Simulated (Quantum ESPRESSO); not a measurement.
# EuAl2Si2 with and without spin polarisation, part 2 of 2

Aim: the moments that EuAl2Si2 holds when they start parallel.

Quantum ESPRESSO 7.5; PBE with U = 6 eV on Eu f (atomic projectors); plane waves with SSSP 1.3 efficiency PBE potentials, no spin-orbit coupling.

So far, absolute magnetization (μB): step 2 (start 1: ferro +) 7.24.

**3. Run 2 (no spin polarisation)**

pw.in reads:

```
&CONTROL
  calculation = 'scf'
  prefix = 'pwscf'
  outdir = './tmp'
  pseudo_dir = './pseudo'
  disk_io = 'nowf'
/
&SYSTEM
  ibrav = 0
  celldm(1) = 8
  nat = 5
  ntyp = 3
  ecutwfc = 50
  ecutrho = 400
  nbnd = 24
  occupations = 'smearing'
  smearing = 'fd'
  degauss = 0.00367493
/
&ELECTRONS
  conv_thr = 1d-08
  electron_maxstep = 150
  mixing_beta = 0.3
/
ATOMIC_SPECIES
Eu    151.9640 Eu.paw.z_17.atompaw.wentzcovitch.v1.2.upf
Al     26.9815 Al.pbe-n-kjpaw_psl.1.0.0.UPF
Si     28.0850 Si.pbe-n-rrkjus_psl.1.0.0.UPF
CELL_PARAMETERS alat
   0.9876181158825    0.0000000000000    0.0000000000000
  -0.4938090579413    0.8553023775866    0.0000000000000
   0.0000000000000    0.0000000000000    1.7146902423323
ATOMIC_POSITIONS crystal
Eu      0.0000000000    0.0000000000    0.0000000000
Al      0.3333333333    0.6666666667    0.6298000000
Al      0.6666666667    0.3333333333    0.3702000000
Si      0.3333333333    0.6666666667    0.2617000000
Si      0.6666666667    0.3333333333    0.7383000000
K_POINTS automatic
8 8 4 0 0 0
HUBBARD {atomic}
U Eu-4f 6.0000
```

Started as:

```
$ OMP_NUM_THREADS=1 mpirun -n 4 pw.x -nk 4 -in pw.in > pw.out
```

Output:

```text
[banner, memory and clock lines left out]
Program PWSCF v.7.5 starts

     file Eu.paw.z_17.atompaw.wentzcovitch.v1.2.upf: wavefunction(s)  6S 0P 5D 0D 4F 0F renormalized
     file Al.pbe-n-kjpaw_psl.1.0.0.UPF: wavefunction(s)  3S 3P renormalized
     Message from routine setup:
     using ibrav=0 with symmetry is DISCOURAGED, use correct ibrav instead

     bravais-lattice index     =            0
     lattice parameter (alat)  =       8.0000  a.u.
     unit-cell volume          =     741.5909 (a.u.)^3
     number of atoms/cell      =            5
     number of atomic types    =            3
     number of electrons       =        31.00
     number of Kohn-Sham states=           24
     kinetic-energy cutoff     =      50.0000  Ry
     charge density cutoff     =     400.0000  Ry
     scf convergence threshold =      1.0E-08
     mixing beta               =       0.3000
     number of iterations used =            8  plain     mixing
     Exchange-correlation= PBE
                           (   1   4   3   4   0   0   0)
     Hubbard projectors: atomic
     Hubbard parameters of DFT+U (Dudarev formulation) in eV:
     U(Eu-4f) =  6.0000

     Internal variables: lda_plus_u =T, lda_plus_u_kind = 0

     Internal variables: orbital_resolved =F, hub_pot_fix =F, apply_U = F

     celldm(1)=   8.000000  celldm(2)=   0.000000  celldm(3)=   0.000000
     celldm(4)=   0.000000  celldm(5)=   0.000000  celldm(6)=   0.000000

     crystal axes: (cart. coord. in units of alat)
               a(1) = (   0.987618   0.000000   0.000000 )
               a(2) = (  -0.493809   0.855302   0.000000 )
               a(3) = (   0.000000   0.000000   1.714690 )

     reciprocal axes: (cart. coord. in units 2 pi/alat)
               b(1) = (  1.012537  0.584589 -0.000000 )
               b(2) = (  0.000000  1.169177  0.000000 )
               b(3) = (  0.000000 -0.000000  0.583196 )

     PseudoPot. # 1 for Eu read from file:
     Eu.paw.z_17.atompaw.wentzcovitch.v1.2.upf
     Pseudo is Projector augmented-wave + core cor, Zval = 17.0

     PseudoPot. # 2 for Al read from file:
     Al.pbe-n-kjpaw_psl.1.0.0.UPF
     Pseudo is Projector augmented-wave + core cor, Zval =  3.0

     PseudoPot. # 3 for Si read from file:
     Si.pbe-n-rrkjus_psl.1.0.0.UPF
     Pseudo is Ultrasoft + core correction, Zval =  4.0

     atomic species   valence    mass     pseudopotential
     Eu               17.00   151.96400     Eu( 1.00)
     Al                3.00    26.98150     Al( 1.00)
     Si                4.00    28.08500     Si( 1.00)

     12 Sym. Ops., with inversion, found

   Cartesian axes

     site n.     atom                  positions (alat units)
         1        Eu     tau(   1) = (   0.0000000   0.0000000   0.0000000  )
         2        Al     tau(   2) = (  -0.0000000   0.5702016   1.0799119  )
         3        Al     tau(   3) = (   0.4938091   0.2851008   0.6347783  )
         4        Si     tau(   4) = (  -0.0000000   0.5702016   0.4487344  )
         5        Si     tau(   5) = (   0.4938091   0.2851008   1.2659558  )

     number of k points=    35  Fermi-Dirac smearing, width (Ry)=  0.0037
                       cart. coord. in units 2pi/alat
        k(    1) = (   0.0000000   0.0000000   0.0000000), wk =   0.0078125
        k(    2) = (   0.0000000   0.0000000   0.1457989), wk =   0.0156250
        k(    3) = (   0.0000000   0.0000000  -0.2915979), wk =   0.0078125
        k(    4) = (   0.0000000   0.1461471   0.0000000), wk =   0.0468750
        k(    5) = (   0.0000000   0.1461471   0.1457989), wk =   0.0468750
        [... 30 further k-points ...]

     Dense  grid:   100269 G-vectors     FFT dimensions: (  54,  54,  90)

     Smooth grid:    35431 G-vectors     FFT dimensions: (  36,  36,  64)

     Initial potential from superposition of free atoms

     starting charge      30.9896, renormalised to      31.0000

     STARTING HUBBARD OCCUPATIONS:

     =================== HUBBARD OCCUPATIONS ===================
     ------------------------ ATOM    1 ------------------------
     Tr[ns(  1)] =   6.00000
     [... lines left out ...]
     Number of occupied Hubbard levels =    6.0000

     Atomic wfc used for Hubbard projectors are NOT orthogonalized

     Starting wfcs are   48 randomized atomic wfcs
     Checking if some PAW data can be deallocated...

     Self-consistent Calculation

     iteration #  1     ecut=    50.00 Ry     beta= 0.30
     Davidson diagonalization with overlap
     ethr =  1.00E-02,  avg # of iterations =  2.8

     =================== HUBBARD OCCUPATIONS ===================
     ------------------------ ATOM    1 ------------------------
     Tr[ns(  1)] =   8.96286
     [... lines left out ...]
     Number of occupied Hubbard levels =    8.9629

     total energy              =    -740.78498014 Ry
     estimated scf accuracy    <       4.07328776 Ry

     iteration #  2     ecut=    50.00 Ry     beta= 0.30
     Davidson diagonalization with overlap
     ethr =  1.00E-02,  avg # of iterations =  7.0

     total energy              =    -742.96923729 Ry
     estimated scf accuracy    <      44.78024021 Ry

     [... further iterations left out ...]

     iteration # 52     ecut=    50.00 Ry     beta= 0.30
     Davidson diagonalization with overlap
     ethr =  1.22E-10,  avg # of iterations =  5.6

     total energy              =    -743.75710737 Ry
     estimated scf accuracy    <       0.00000013 Ry

     iteration # 53     ecut=    50.00 Ry     beta= 0.30
     Davidson diagonalization with overlap
     ethr =  1.22E-10,  avg # of iterations =  6.2

     End of self-consistent calculation

     =================== HUBBARD OCCUPATIONS ===================
     ------------------------ ATOM    1 ------------------------
     Tr[ns(  1)] =   6.63160
     [... lines left out ...]
     Number of occupied Hubbard levels =    6.6316
     [... lines left out ...]
     the Fermi energy is     8.2998 ev

!    total energy              =    -743.75710784 Ry
     estimated scf accuracy    <          1.2E-09 Ry
     smearing contrib. (-TS)   =      -0.00762172 Ry
     internal energy E=F+TS    =    -743.74948612 Ry

     The total energy is F=E-TS. E is the sum of the following terms:
     one-electron contribution =    -122.69554592 Ry
     hartree contribution      =      79.36942147 Ry
     xc contribution           =     -37.62385782 Ry
     ewald contribution        =    -136.08115453 Ry
     Hubbard energy            =       0.20953479 Ry
     one-center paw contrib.   =    -526.92788412 Ry

     convergence has been achieved in  53 iterations
```

Run time: 6.9 min. Hardware: 4 MPI ranks of Arm Neoverse N1, shared host; peak memory 1.4 GiB.

Numbers from this step:

```
smearing term TS : 0.1037 eV
final state      : non-magnetic (no spin polarisation)
```

**4. What a mistake does**

As a test, an input with a fault in it is run.

pw.in, as its differences from that of step 3:

```diff
@@ -9,3 +9,2 @@
   ibrav = 0
-  celldm(1) = 8
   nat = 5
@@ -14,3 +13,3 @@
   ecutrho = 400
-  nbnd = 24
+  nbnd = 28
   occupations = 'smearing'
@@ -18,2 +17,7 @@
   degauss = 0.00367493
+  nspin = 2
+  lspinorb = .true.
+  starting_magnetization(1) = 0.4118
+  starting_magnetization(2) = 0
+  starting_magnetization(3) = 0
 /
@@ -21,3 +25,3 @@
   conv_thr = 1d-08
-  electron_maxstep = 150
+  electron_maxstep = 75
   mixing_beta = 0.3
@@ -28,6 +32,6 @@
 Si     28.0850 Si.pbe-n-rrkjus_psl.1.0.0.UPF
-CELL_PARAMETERS alat
-   0.9876181158825    0.0000000000000    0.0000000000000
-  -0.4938090579413    0.8553023775866    0.0000000000000
-   0.0000000000000    0.0000000000000    1.7146902423323
+CELL_PARAMETERS angstrom
+   4.1810000000    0.0000000000    0.0000000000
+  -2.0905000000    3.6208522132    0.0000000000
+   0.0000000000    0.0000000000    7.2590000000
 ATOMIC_POSITIONS crystal
```

Output:

```text
     [... lines left out ...]
Program PWSCF v.7.5 starts
     [... lines left out ...]
     Error in routine setup (1):
     spin orbit requires a non collinear calculation
 %%%%%%%%%%%%%%%%%%%%%%%%%%%%%%%%%%%%%%%%%%%%%%%%%%%%%%%%%%%%%%%%%%%%%%%%%%%%%%
     stopping ...
```

Wall time 1.1 s (4 MPI ranks); peak memory 0.05 GiB.

The program refused the input before any cycle.

The program's message: “setup (1): spin orbit requires a non collinear calculation”

The fault put into the input: spin-orbit coupling without noncolin.

**5. Energies of the orders**

An order is kept where moments of 0.15 μB or more survive with the typed signs; meshes match where a doubled cell samples the same k points as the first cell.

Orders:

```tsv
start	final state	typed order kept	energy over the lowest (meV a seeded atom)	largest site moment (μB)	net moment (μB a cell of the first run)	mesh matched	CPU time (s)
ferro +	ferromagnetic	yes	0	6.854	7.01	yes	965.2
no spin polarisation	non-magnetic	-	9796	0	0	yes	1644
```

**6. Occupations of the corrected shells in the lowest state**

Occupations of the Hubbard shells:

```tsv
block	type	shell	spin	electrons	occupation numbers
1	Eu	4f	up	6.9	0.980 0.980 0.984 0.988 0.988 0.990 0.990
1	Eu	4f	down	0.012	0.000 0.001 0.001 0.001 0.002 0.003 0.003
```

**7. Outcome**

```
state found                              : ferromagnetic (from ferro +)
largest site moment                      : 6.85 μB
state without moments (under the same U) : 9796 meV a seeded atom higher
```

In words: Under a U the spinless run pays the Hubbard penalty of a partly filled shell, so its energy overstates what forming the moments gains. No opposed start was run, so this says nothing of the order that the crystal takes. The 4f shell is half filled, so the spin-only picture is fair. In another run degenerate orbitals of a corrected shell are partly filled, so under the U its energy may be too high.

[Logs and program files are shortened in this print: banners, set-up blocks, solver, clock and traceback lines can be left out without a mark of their own.]

[Logs are printed without paths, hosts, clocks, repeated set-up lines and the standing remarks that a program may print on its own settings, such as how far it seeks lower states.]

[Hosts, paths, dates, database ids (printed as entryN), source tags and the programs' standing remarks are cut or masked in the printed files.]

[Where a cell is said to come from a database of computed structures, the database is the Materials Project.]
